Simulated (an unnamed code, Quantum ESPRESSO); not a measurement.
# NaF (Villiaumite): the LO frequency by hand

Aim: work out the LO frequency and the static dielectric constant of NaF (Villiaumite) from one linear-response run, then check them.

Main program and level: Quantum ESPRESSO 8.0 development, patched; DFT LDA, scalar-relativistic, plane waves, PseudoDojo norm-conserving pseudopotentials.

## Step 1: Set-up

Symmetry: Fm-3m, No. 225, cubic system. The conventional cell has a = 4.502 Å, b = 4.502 Å, c = 4.502 Å, α = 90.00°, β = 90.00°, γ = 90.00°. Nearest to Na lie 6 F at 2.25 Å. Nearest to F lie 6 Na at 2.25 Å. Farther neighbours and most contacts between anions are not listed.

This is the cell after its relaxation at this level of theory, not the database cell from which that began.

## Step 2: What the response run gave

A linear-response run on the relaxed cell, with the response to an electric field; only its zone-centre results are used. Cutoff 88 Ry, k mesh 8×8×8.

Output:

```text
[banners, grids, parts of the stress and lines that vanish by symmetry left out]
Program PHONON v.8.0dev
     Dynamical matrices for q-points given in input
     (   1q-points):
[...]
Exchange-correlation= PW
                           (   1   4   0   0   0   0   0)
[...]
kinetic-energy cut-off    =      88.0000  Ry
     charge density cut-off    =     352.0000  Ry
     convergence threshold     =      1.0E-18
[...]
Exchange-correlation= PW
                           (   1   4   0   0   0   0   0)
[...]
q = (   0.0000000   0.0000000   0.0000000 )
     49 Sym.Ops. (with q -> -q+G )
     G cutoff =  645.4679  (  17153 G-vectors)     FFT grid: ( 36, 36, 36)
     number of k points=    29
[...]
Mode symmetry, O_h (m-3m)  point group:
[...]
Dielectric constant
[...]
End of electric fields calculation
          Dielectric constant in cartesian axis
          (       1.931519775      -0.000000000       0.000000000 )
          (      -0.000000000       1.931519775       0.000000000 )
          (       0.000000000       0.000000000       1.931519775 )
          Effective charges (d Force / dE) in cartesian axis without acoustic sum rule applied (asr)
           atom    1  Na    Mean Z*:        0.99883
      Ex  (        0.99883       -0.00000        0.00000 )
      Ey  (       -0.00000        0.99883       -0.00000 )
      Ez  (        0.00000       -0.00000        0.99883 )
           atom    2  F     Mean Z*:       -0.99883
      Ex  (       -0.99883        0.00000        0.00000 )
      Ey  (        0.00000       -0.99883       -0.00000 )
      Ez  (        0.00000       -0.00000       -0.99883 )
          Effective charges Sum: Mean:       -0.00001
[...]
Effective charges (d Force / dE) in cartesian axis with asr applied:
           atom    1  Na    Mean Z*:        0.99883
[...]
atom    2  F     Mean Z*:       -0.99883
[...]
Dielectric constant from finite-differences
          (       1.931477866       0.000000000       0.000000000 )
          (       0.000000000       1.931477866      -0.000000000 )
          (      -0.000000000      -0.000000000       1.931477866 )
[...]
(       0.000000000       0.000000000      -0.000000000 )
          (       0.000000000       0.000000000       0.000000000 )
          (      -0.000000000      -0.000000000      -0.000000000 )
          (       0.000000000       0.000000000       0.000000000 )
          (       0.000000000       0.000000000       0.000000000 )
          (      -0.000000000       0.000000000      -0.000000000 )
          (      -0.000000000      -0.000000000      -0.000000000 )
          (      -0.000000000       0.000000000      -0.000000000 )
[...]
(       0.000000000      -0.000000000       0.000000000 )
          (       0.000000000       0.000000000      -0.000000000 )
          (      -0.000000000      -0.000000000      -0.000000000 )
          (       0.000000000      -0.000000000       0.000000000 )
          (      -0.000000000      -0.000000000       0.000000000 )
[...]
Representation #   1 modes #   1   2   3
[...]
End of self-consistent calculation
     Convergence has been achieved
     Representation #   2 modes #   4   5   6
[...]
End of self-consistent calculation
     Convergence has been achieved
[...]
Dielectric constant in cartesian axis
          (       1.931519775      -0.000000000       0.000000000 )
          (      -0.000000000       1.931519775       0.000000000 )
          (       0.000000000       0.000000000       1.931519775 )
          Effective charges (d Force / dE) in cartesian axis without acoustic sum rule applied (asr)
           atom    1  Na    Mean Z*:        0.99883
      Ex  (        0.99883       -0.00000        0.00000 )
      Ey  (       -0.00000        0.99883       -0.00000 )
      Ez  (        0.00000       -0.00000        0.99883 )
           atom    2  F     Mean Z*:       -0.99883
      Ex  (       -0.99883        0.00000        0.00000 )
      Ey  (        0.00000       -0.99883       -0.00000 )
      Ez  (        0.00000       -0.00000       -0.99883 )
          Effective charges Sum: Mean:       -0.00001
[...]
Effective charges (d Force / dE) in cartesian axis with asr applied:
           atom    1  Na    Mean Z*:        0.99883
[...]
atom    2  F     Mean Z*:       -0.99883
[...]
q = (    0.000000000   0.000000000   0.000000000 )
[...]
freq (    1) =       0.206869 [THz] =       6.900412 [cm-1]
     freq (    2) =       0.206869 [THz] =       6.900412 [cm-1]
     freq (    3) =       0.206869 [THz] =       6.900412 [cm-1]
     freq (    4) =       8.274261 [THz] =     275.999629 [cm-1]
     freq (    5) =       8.274261 [THz] =     275.999629 [cm-1]
     freq (    6) =       8.274261 [THz] =     275.999629 [cm-1]
[...]
Mode symmetry, O_h (m-3m)  point group:
     freq (   1-   3) =          6.9  [cm-1]   --> T_1u G_15  G_4- I
     freq (   4-   6) =        276.0  [cm-1]   --> T_1u G_15  G_4- I

   JOB DONE.
```

| quantity | value |
| --- | --- |
| cell volume Ω (Å³) | 22.818 |
| mass of Na (u) | 22.990 |
| mass of F (u) | 18.998 |
| Born charge of Na, raw (e) | 0.999 |
| Born charge of F, raw (e) | -0.999 |
| ε∞ | 1.931 |
| ω(TO) after the sum rule (cm⁻¹) | 275.9 |

## Step 3: The calculation

The charges must sum to zero over the cell; taking off their mean, 0.000 e, leaves Z* = 0.999 e on Na. In the polar mode Na moves against F, so the reduced mass is μ = 22.99 × 19.00 / 41.99 = 10.402 u.

A longitudinal wave builds up a field that adds to the restoring force: ω(LO)² = ω(TO)² + 4π Z*² / (μ Ω ε∞), in Hartree atomic units. With μ = 18962 electron masses and Ω = 153.98 bohr³ the second term is 2.2228e-06 Ha², or 107073 cm⁻² (1 Ha = 219474.6 cm⁻¹).

So ω(LO) = √(76137 + 107073) = 428.0 cm⁻¹, and by the Lyddane-Sachs-Teller relation ε₀ = ε∞ (ω(LO)/ω(TO))² = 4.65.

## Step 4: Check against the program

The analysis program adds the same non-analytic term to the full matrix, here for q along (1 0 0).

Output:

```text
[banner, memory and clock lines left out]
Program DYNMAT v.8.0dev

     Reading Dynamical Matrix from file g.dyn
     ...Force constants read
     ...epsilon and Z* read
     ...Raman cross sections read

     Polarizability (A^3 units)
     multiply by 0.763064 for Clausius-Mossotti correction (not under assume_isolated = 'mt')
         1.691466   -0.000000    0.000000
        -0.000000    1.691466    0.000000
         0.000000    0.000000    1.691466

     IR activities are in (D/A)^2/amu units

# mode   [cm-1]    [THz]      IR
    1     -0.00   -0.0000    0.0000
    2     -0.00   -0.0000    0.0000
    3      0.00    0.0000    0.0000
    4    275.93    8.2721    2.2127
    5    275.93    8.2721    2.2127
    6    428.04   12.8322    2.2127
```

ε₀ comes from the program's run without a direction of q.

| quantity | by hand | program |
| --- | --- | --- |
| ω(LO) (cm⁻¹) | 428.0 | 428.0 |
| ε₀ | 4.65 | 4.65 |

## Step 5: What came out

```
TO mode                    : 275.9 cm⁻¹
LO mode                    : 428.0 cm⁻¹
static dielectric constant : 4.648
```

In words: The LO mode of NaF (Villiaumite) lies at 428 cm⁻¹, 152 cm⁻¹ above the TO mode; the formula meets the program within 0.1 cm⁻¹, as it must for a cubic crystal with one polar mode. ω(LO)² − ω(TO)² goes with Z*²/ε∞: an error of 5 % in ε∞ would move the LO mode by 6.0 cm⁻¹, and semilocal functionals tend to overestimate ε∞. These are harmonic values at zero temperature, at the volume of this functional, for the structure held cubic; stability elsewhere in the zone is no part of this calculation.

Wall times in the study that this comes from, which may hold more runs than are used here (LDA, NaF, 2 atoms, k-mesh 8×8×8, cutoff 88 Ry), on shared hosts:

| program | run | hardware | runs | wall time |
| --- | --- | --- | --- | --- |
| Quantum ESPRESSO's pw.x | SCF | 2 MPI ranks of AMD EPYC 9R14 (Zen 4) | 1 | 4.2 s |
| Quantum ESPRESSO's ph.x | phonons by linear response | 2 MPI ranks of AMD EPYC 9R14 (Zen 4) | 1 | 2.4 min |
| Quantum ESPRESSO's dynmat.x | zone-centre modes, IR and Raman | 1 thread of AMD EPYC 9R14 (Zen 4) | 2 | 0.63 to 0.66 s each |

Each time is that of one step. Some steps read the files of earlier runs, which need not all be listed here.

[Host names and launcher messages were left out of these logs when they were recorded.]

[Logs are printed without paths, hosts, clocks, repeated set-up lines and the standing remarks that a program may print on its own settings, such as how far it seeks lower states.]

[Hosts, paths, dates, database ids (printed as entryN), source tags and the programs' standing remarks are cut or masked in the printed files.]
